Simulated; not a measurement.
**Optical spectrum of ZnS, level by level**

How far do the settings move the optical read-outs of ZnS? The cell comes from an older database entry, whose edges can differ from later determinations, mostly by under a per cent.

Program: an electronic-structure code. Level of theory: DFT, PBE, plane-wave PAW, default files, scalar-relativistic, independent-particle optical response without local fields. Results are calculated unless marked as measured.

The database entry behind the starting cell differs from later determinations by our own check (about 0.1 % short), so it need not match the best structure at ambient conditions.

## (1) Starting point

Symmetry: F-43m, No. 216, cubic system. Conventional cell: a = 5.404 Å, b = 5.404 Å, c = 5.404 Å, α = 90.00°, β = 90.00°, γ = 90.00°. Nearest to Zn lie 4 S at 2.34 Å. Nearest to S lie 4 Zn at 2.34 Å. Farther neighbours and most contacts between anions are not listed.

## (2) Spectrum

With the density converged, the vertical transitions are summed over the zone.

Contents of input.yaml:

```yaml
crystal:
  lattice:
    - [0.0, 2.702, 2.702]
    - [2.702, 0.0, 2.702]
    - [2.702, 2.702, 0.0]
  atoms:
    - { symbol: Zn, position: [0.75, 0.75, 0.75] }
    - { symbol: S, position: [0.0, 0.0, 0.0] }
kpoints:
  mp_grid: { grid: [7, 7, 7] }
scf:
  occupations: { method: fixed }
hamiltonian:
  xc: pbe
  pseudopotentials: { kind: paw }
output:
  optics:
    e_range: [0, 22]
    de: 0.05
    sigma: 0.2
    nscf_kmesh: { grid: [12, 12, 12] }
    bands: { spectra_wanted_up_to: 22 }
```

Started as:

```sh
dft run input.yaml --threads 4 --pin off --max-ram 8192MiB --backend cpu --events-out ev --progress --plain --runs-dir out
```

Numbers of over 12 decimals in the logs are rounded to 6 here.

What it wrote:

```text
[...]
Crystal: 2 atoms, lattice volume = 39.454 Å³
Basis set: ecut = 420 eV, 749 PW (Γ)
Bands: 13, of which v1, the nominal top of the filled ones, is band 9 counted from 1 (8 counted from 0)
[...]
Space group: F-43m (ITA 216), of the structure as read, at distance tolerance 3.4e-5 Å
k-points: 20 of 343 (time reversal used)
[...]
preconditioner: auto → none  [insulator: Δε(μ)=2.102 eV  Ē_g=12.200 eV  n_scr=14 (ndim 8)  ℏωp=25.1 eV  f_vac=0.026  ε∞_Penn≈5.2]
[...]
SCF 1 converged in 8 iterations: F = -4222.729307 eV  dr2 = 3.64e-12
[...]
SCF converged after 8 iterations
Free energy (F): -4222.729307 eV
[...]
Fermi energy:    5.787483 eV
[...]
(head of the table of spectra)
# eps_inf(xx yy zz) = 6.307362 6.307362 6.307362
# eps_inf_bands = all
# eps_inf_summed_bands(xx yy zz) = 6.252034 6.252034 6.252034
# eps_inf_completed(xx yy zz) = 6.307362 6.307362 6.307362
# k_sum = mesh_cells
# eps2_relative_error = 0.0004
# eps_inf_relative_error = 0.0037
# f_sum_n_eff(xx yy zz) = 9.235308 9.235308 9.235308 of n_electrons = 18.000000
# f_sum_n_eff_momentum_only(xx yy zz) = 9.886262 9.886262 9.886262
# n_bands = 33
# n_bands_set_by = photon_energy
# valid_up_to_ev = 33.928278
# evaluated_top_ev = 54.650000
# all_electron_strengths = true
# band_completion = completed
# lanczos_steps = 7
# wanted_up_to_ev = 22.000000
# change_inside_cells = 0.0001 (estimated)
```

Wall time 9 s (4 threads of Arm Neoverse V1, shared host); peak memory 0.57 GiB; 33 s of CPU time.

Numbers from this step:

| Item | Value |
| --- | --- |
| electronic dielectric constant ε∞, mean over x, y and z (by symmetry where fewer were run) | 6.307 |
| absorption onset, first axis (α over 10⁴ cm⁻¹, or the direct gap if that lies higher) | 2.128 eV |
| main peak of Im epsilon, first axis | 5.951 eV |
| centre of weight of the strongest loss peak in the window | 17.97 eV |
| photocurrent from vertical transitions in a film 500 nm thick on a perfect mirror (two passes), AM1.5G, no front reflection, all carriers collected | 11.36 mA/cm² |
| least direct gap on the mesh | 2.109 eV |
| bands summed | 33 |
| spectra valid up to | 33.93 eV |
| program's estimate of the k-sum error in Im epsilon | 0.04 % |
| electrons in the f-sum | 9.235 |

Im ε, any direction against photon energy; read off at these points:

| photon energy (eV) | Im ε, any direction |
| --- | --- |
| 1.5 | 0 |
| 2.0 | 0.0834 |
| 2.5 | 0.829 |
| 3.0 | 1.23 |
| 3.5 | 1.72 |
| 4.0 | 3.64 |
| 4.5 | 6.17 |
| 5.0 | 5.40 |
| 5.5 | 6.56 |
| 6.0 | 17.7 |
| 6.5 | 9.45 |
| 7.0 | 6.62 |
| 7.5 | 9.46 |
| 8.0 | 7.48 |
| 8.5 | 5.06 |
| 9.0 | 3.81 |
| 9.5 | 2.77 |
| 10.0 | 2.47 |
| 10.5 | 2.82 |
| 11.0 | 2.03 |
| 11.5 | 1.58 |
| 12.0 | 1.58 |
| 12.5 | 1.36 |
| 13.0 | 1.09 |
| 13.5 | 1.08 |
| 14.0 | 0.871 |
| 14.5 | 0.614 |
| 15.0 | 0.547 |
| 15.5 | 0.512 |
| 16.0 | 0.432 |
| 16.5 | 0.451 |
| 17.0 | 0.449 |
| 17.5 | 0.404 |
| 18.0 | 0.409 |
| 18.5 | 0.338 |
| 19.0 | 0.461 |
| 19.5 | 0.451 |
| 20.0 | 0.298 |
| 20.5 | 0.321 |
| 21.0 | 0.287 |
| 21.5 | 0.241 |
| 22.0 | 0.233 |

The most distinct maxima of the Im ε, any direction lie at 5.95 and 7.45 eV, the highest at 5.95 eV. 

## (3) Sum at the mesh points, 11×11×11

Without k·p interpolation the sum runs over the mesh points alone, as most programs do it; it is cheaper and noisier.

Changes to input.yaml since step 2:

```diff
@@ -20,3 +20,4 @@
     sigma: 0.2
-    nscf_kmesh: { grid: [12, 12, 12] }
+    nscf_kmesh: { grid: [11, 11, 11] }
+    kdotp_interpolation: "off"
     bands: { spectra_wanted_up_to: 22 }
```

What it wrote:

```text
[...]
Crystal: 2 atoms, lattice volume = 39.454 Å³
Basis set: ecut = 420 eV, 749 PW (Γ)
Bands: 13, of which v1, the nominal top of the filled ones, is band 9 counted from 1 (8 counted from 0)
[...]
k-points: 20 of 343 (time reversal used)
[...]
SCF 1 converged in 8 iterations: F = -4222.729307 eV  dr2 = 3.64e-12
[...]
SCF converged after 8 iterations
Free energy (F): -4222.729307 eV
[...]
Fermi energy:    5.787483 eV
[...]
(head of the table of spectra)
# eps_inf(xx yy zz) = 6.319808 6.319808 6.319808
# eps_inf_bands = all
# eps_inf_summed_bands(xx yy zz) = 6.260537 6.260537 6.260537
# eps_inf_completed(xx yy zz) = 6.319808 6.319808 6.319808
# k_sum = mesh_points (output.optics.kdotp_interpolation: off)
# eps_inf_relative_error = 0.0027
# f_sum_n_eff(xx yy zz) = 9.048795 9.048795 9.048795 of n_electrons = 18.000000
# f_sum_n_eff_momentum_only(xx yy zz) = 9.781477 9.781477 9.781477
# n_bands = 31
# n_bands_set_by = photon_energy
# valid_up_to_ev = 31.318014
# evaluated_top_ev = 48.600000
# all_electron_strengths = true
# band_completion = completed
# lanczos_steps = 8
# wanted_up_to_ev = 22.000000
```

The job ended after 4 s (4 threads; peak memory 0.35 GiB; 14 s of CPU time).

This step gave:

```
electronic dielectric constant ε∞, mean over x, y and z (by symmetry where fewer were run) : 6.320
centre of weight of the strongest loss peak in the window                                  : 17.89 eV
bands summed                                                                               : 31
spectra valid up to                                                                        : 31.32 eV
electrons in the f-sum                                                                     : 9.049
```

The sum runs over mesh points 0.18 Å⁻¹ apart with no interpolation, so peaks are partly noise of the mesh and static values carry its error.

The Im ε has structure finer than the step of the table below, so its rows give means over 0.5 eV, whole bins alone (the curve runs from 0 to 22 eV). Peaks (eV: height): base run 5.95: 18.0, 7.45: 9.53; sum at the mesh points, 11×11×11 4.05: 5.34, 4.65: 8.01, 5.95: 14.9, 7.50: 10.2.

The runs together. Im ε against photon energy; means over each step:

| photon energy (eV) | base run | sum at the mesh points, 11×11×11 |
| --- | --- | --- |
| 1.0 | 0 | 0 |
| 1.5 | 1.5e-4 | 0.00225 |
| 2.0 | 0.144 | 0.314 |
| 2.5 | 0.805 | 0.723 |
| 3.0 | 1.23 | 1.19 |
| 3.5 | 1.76 | 1.68 |
| 4.0 | 3.85 | 4.19 |
| 4.5 | 6.08 | 5.93 |
| 5.0 | 5.45 | 5.13 |
| 5.5 | 7.56 | 8.50 |
| 6.0 | 15.8 | 13.7 |
| 6.5 | 9.59 | 12.0 |
| 7.0 | 7.02 | 5.76 |
| 7.5 | 9.09 | 9.03 |
| 8.0 | 7.45 | 7.77 |
| 8.5 | 5.11 | 5.17 |
| 9.0 | 3.81 | 3.59 |
| 9.5 | 2.81 | 3.00 |
| 10.0 | 2.52 | 2.37 |
| 10.5 | 2.74 | 2.85 |
| 11.0 | 2.05 | 2.01 |
| 11.5 | 1.60 | 1.55 |
| 12.0 | 1.58 | 1.69 |
| 12.5 | 1.36 | 1.28 |
| 13.0 | 1.10 | 1.16 |
| 13.5 | 1.06 | 0.917 |
| 14.0 | 0.862 | 0.993 |
| 14.5 | 0.622 | 0.591 |
| 15.0 | 0.549 | 0.522 |
| 15.5 | 0.509 | 0.522 |
| 16.0 | 0.442 | 0.481 |
| 16.5 | 0.451 | 0.421 |
| 17.0 | 0.445 | 0.407 |
| 17.5 | 0.410 | 0.460 |
| 18.0 | 0.403 | 0.385 |
| 18.5 | 0.351 | 0.370 |
| 19.0 | 0.449 | 0.426 |
| 19.5 | 0.439 | 0.450 |
| 20.0 | 0.306 | 0.291 |
| 20.5 | 0.316 | 0.323 |
| 21.0 | 0.288 | 0.295 |
| 21.5 | 0.242 | 0.248 |

ε∞ hardly moves (6.307 to 6.320), the least direct gap stays at 2.11 eV and the centre of weight of the strongest loss peak goes from 18.0 to 17.9 eV, in 45 % of the base run's time.

## (4) Norm-conserving files

Norm-conserving potentials need a higher cutoff and treat the core region otherwise than PAW, so they check the potentials.

This step: DFT, PBE, plane waves, norm-conserving files, scalar-relativistic, independent-particle optical response without local fields.

input.yaml, the sections that differ from step 3:

```yaml
hamiltonian:
  xc: pbe
  pseudopotentials: { kind: nc }
output:
  optics:
    e_range: [0, 22]
    de: 0.05
    sigma: 0.2
    nscf_kmesh: { grid: [12, 12, 12] }
    bands: { spectra_wanted_up_to: 22 }
# crystal, kpoints, scf: as in step 3
```

What it wrote:

```text
[...]
Crystal: 2 atoms, lattice volume = 39.454 Å³
Basis set: ecut = 1142.878222 eV, 3479 PW (Γ)
Bands: 17, of which v1, the nominal top of the filled ones, is band 13 counted from 1 (12 counted from 0)
[...]
k-points: 20 of 343 (time reversal used)
[...]
SCF 1 converged in 7 iterations: F = -5988.586949 eV  dr2 = 3.81e-9
[...]
SCF converged after 7 iterations
Free energy (F): -5988.586949 eV
[...]
Fermi energy:    7.304200 eV
[...]
(head of the table of spectra)
# eps_inf(xx yy zz) = 6.327519 6.327519 6.327519
# eps_inf_bands = all
# eps_inf_summed_bands(xx yy zz) = 6.261170 6.261170 6.261170
# eps_inf_completed(xx yy zz) = 6.327519 6.327519 6.327519
# k_sum = mesh_cells
# eps2_relative_error = 0.0005
# eps_inf_relative_error = 0.0037
# f_sum_n_eff(xx yy zz) = 9.834704 9.834704 9.834704 of n_electrons = 26.000000
# f_sum_n_eff_momentum_only(xx yy zz) = 13.868995 13.868995 13.868995
# n_bands = 37
# n_bands_set_by = photon_energy
# valid_up_to_ev = 33.943146
# evaluated_top_ev = 166.400000
# band_completion = completed
# lanczos_steps = 12
# wanted_up_to_ev = 22.000000
# change_inside_cells = 0.0001 (estimated)
```

It took 29 s on 4 threads; peak memory 1 GiB.

Numbers from this step:

```
electronic dielectric constant ε∞, mean over x, y and z (by symmetry where fewer were run)                                                          : 6.328
absorption onset, first axis (α over 10⁴ cm⁻¹, or the direct gap if that lies higher)                                                               : 2.132 eV
main peak of Im epsilon, first axis                                                                                                                 : 5.955 eV
centre of weight of the strongest loss peak in the window                                                                                           : 17.92 eV
photocurrent from vertical transitions in a film 500 nm thick on a perfect mirror (two passes), AM1.5G, no front reflection, all carriers collected : 11.29 mA/cm²
least direct gap on the mesh                                                                                                                        : 2.113 eV
bands summed                                                                                                                                        : 37
spectra valid up to                                                                                                                                 : 33.94 eV
program's estimate of the k-sum error in Im epsilon                                                                                                 : 0.05 %
electrons in the f-sum                                                                                                                              : 9.835
```

The runs together. Im ε against photon energy; read off at these points:

| photon energy (eV) | base run | norm-conserving files |
| --- | --- | --- |
| 1.5 | 0 | 0 |
| 2.0 | 0.0834 | 0.0799 |
| 2.5 | 0.829 | 0.823 |
| 3.0 | 1.23 | 1.22 |
| 3.5 | 1.72 | 1.71 |
| 4.0 | 3.64 | 3.59 |
| 4.5 | 6.17 | 6.16 |
| 5.0 | 5.40 | 5.39 |
| 5.5 | 6.56 | 6.50 |
| 6.0 | 17.7 | 17.7 |
| 6.5 | 9.45 | 9.49 |
| 7.0 | 6.62 | 6.62 |
| 7.5 | 9.46 | 9.50 |
| 8.0 | 7.48 | 7.57 |
| 8.5 | 5.06 | 5.11 |
| 9.0 | 3.81 | 3.85 |
| 9.5 | 2.77 | 2.80 |
| 10.0 | 2.47 | 2.48 |
| 10.5 | 2.82 | 2.84 |
| 11.0 | 2.03 | 2.05 |
| 11.5 | 1.58 | 1.59 |
| 12.0 | 1.58 | 1.60 |
| 12.5 | 1.36 | 1.38 |
| 13.0 | 1.09 | 1.11 |
| 13.5 | 1.08 | 1.10 |
| 14.0 | 0.871 | 0.888 |
| 14.5 | 0.614 | 0.627 |
| 15.0 | 0.547 | 0.559 |
| 15.5 | 0.512 | 0.525 |
| 16.0 | 0.432 | 0.444 |
| 16.5 | 0.451 | 0.465 |
| 17.0 | 0.449 | 0.464 |
| 17.5 | 0.404 | 0.418 |
| 18.0 | 0.409 | 0.423 |
| 18.5 | 0.338 | 0.348 |
| 19.0 | 0.461 | 0.470 |
| 19.5 | 0.451 | 0.468 |
| 20.0 | 0.298 | 0.309 |
| 20.5 | 0.321 | 0.333 |
| 21.0 | 0.287 | 0.299 |
| 21.5 | 0.241 | 0.250 |
| 22.0 | 0.233 | 0.244 |

ε∞ goes from 6.31 to 6.33, the least direct gap stays at 2.11 eV, the onset stays at 2.13 eV and the main peak stays at 5.95 eV, at 3.2 times the base run's time.

## (5) Cost and result

Times are for 4 threads of Arm Neoverse V1, shared host. The series side by side:

| no. | run | electronic dielectric constant ε∞, mean over x, y and z (by symmetry where fewer were run) | centre of weight of the strongest loss peak in the window (eV) | least direct gap on the mesh (eV) | time | memory (GiB) |
| --- | --- | --- | --- | --- | --- | --- |
| 1 | spectrum | 6.307 | 17.97 | 2.109 | 9 s | 0.57 |
| 2 | sum at the mesh points, 11×11×11 (k not converged) | 6.320 | 17.89 | 2.109 | 4 s | 0.35 |
| 3 | norm-conserving files | 6.328 | 17.92 | 2.113 | 29 s | 1.0 |

## (6) Results

* electronic dielectric constant ε∞, mean over x, y and z (by symmetry where fewer were run) (independent particles): 6.31
* absorption onset, first axis (α over 10⁴ cm⁻¹, or the direct gap if that lies higher): 2.13 eV
* main peak of Im epsilon, first axis: 5.95 eV
* centre of weight of the strongest loss peak in the window, first axis: 18.0 eV
* photocurrent from vertical transitions in a film 500 nm thick on a perfect mirror (two passes), AM1.5G, no front reflection, all carriers collected: 11.4 mA/cm²

ε∞ changes by under 1 % in “norm-conserving files” and “sum at the mesh points, 11×11×11”. Absorption passes 10⁴ cm⁻¹ from the direct gap on, 2.11 eV, inside the visible range. Excitons and phonon-assisted transitions are missing, and so are local fields; PBE gaps are as a rule too small, which pulls the onset down and ε∞ up. In the base run ε includes the program's bounded estimate of what the bands above those summed add.

[Logs are printed without paths, hosts, clocks, repeated set-up lines and the standing remarks that a program may print on its own settings, such as how far it seeks lower states.]

[Hosts, paths, dates, database ids (printed as entryN), source tags and the programs' standing remarks are cut or masked in the printed files.]
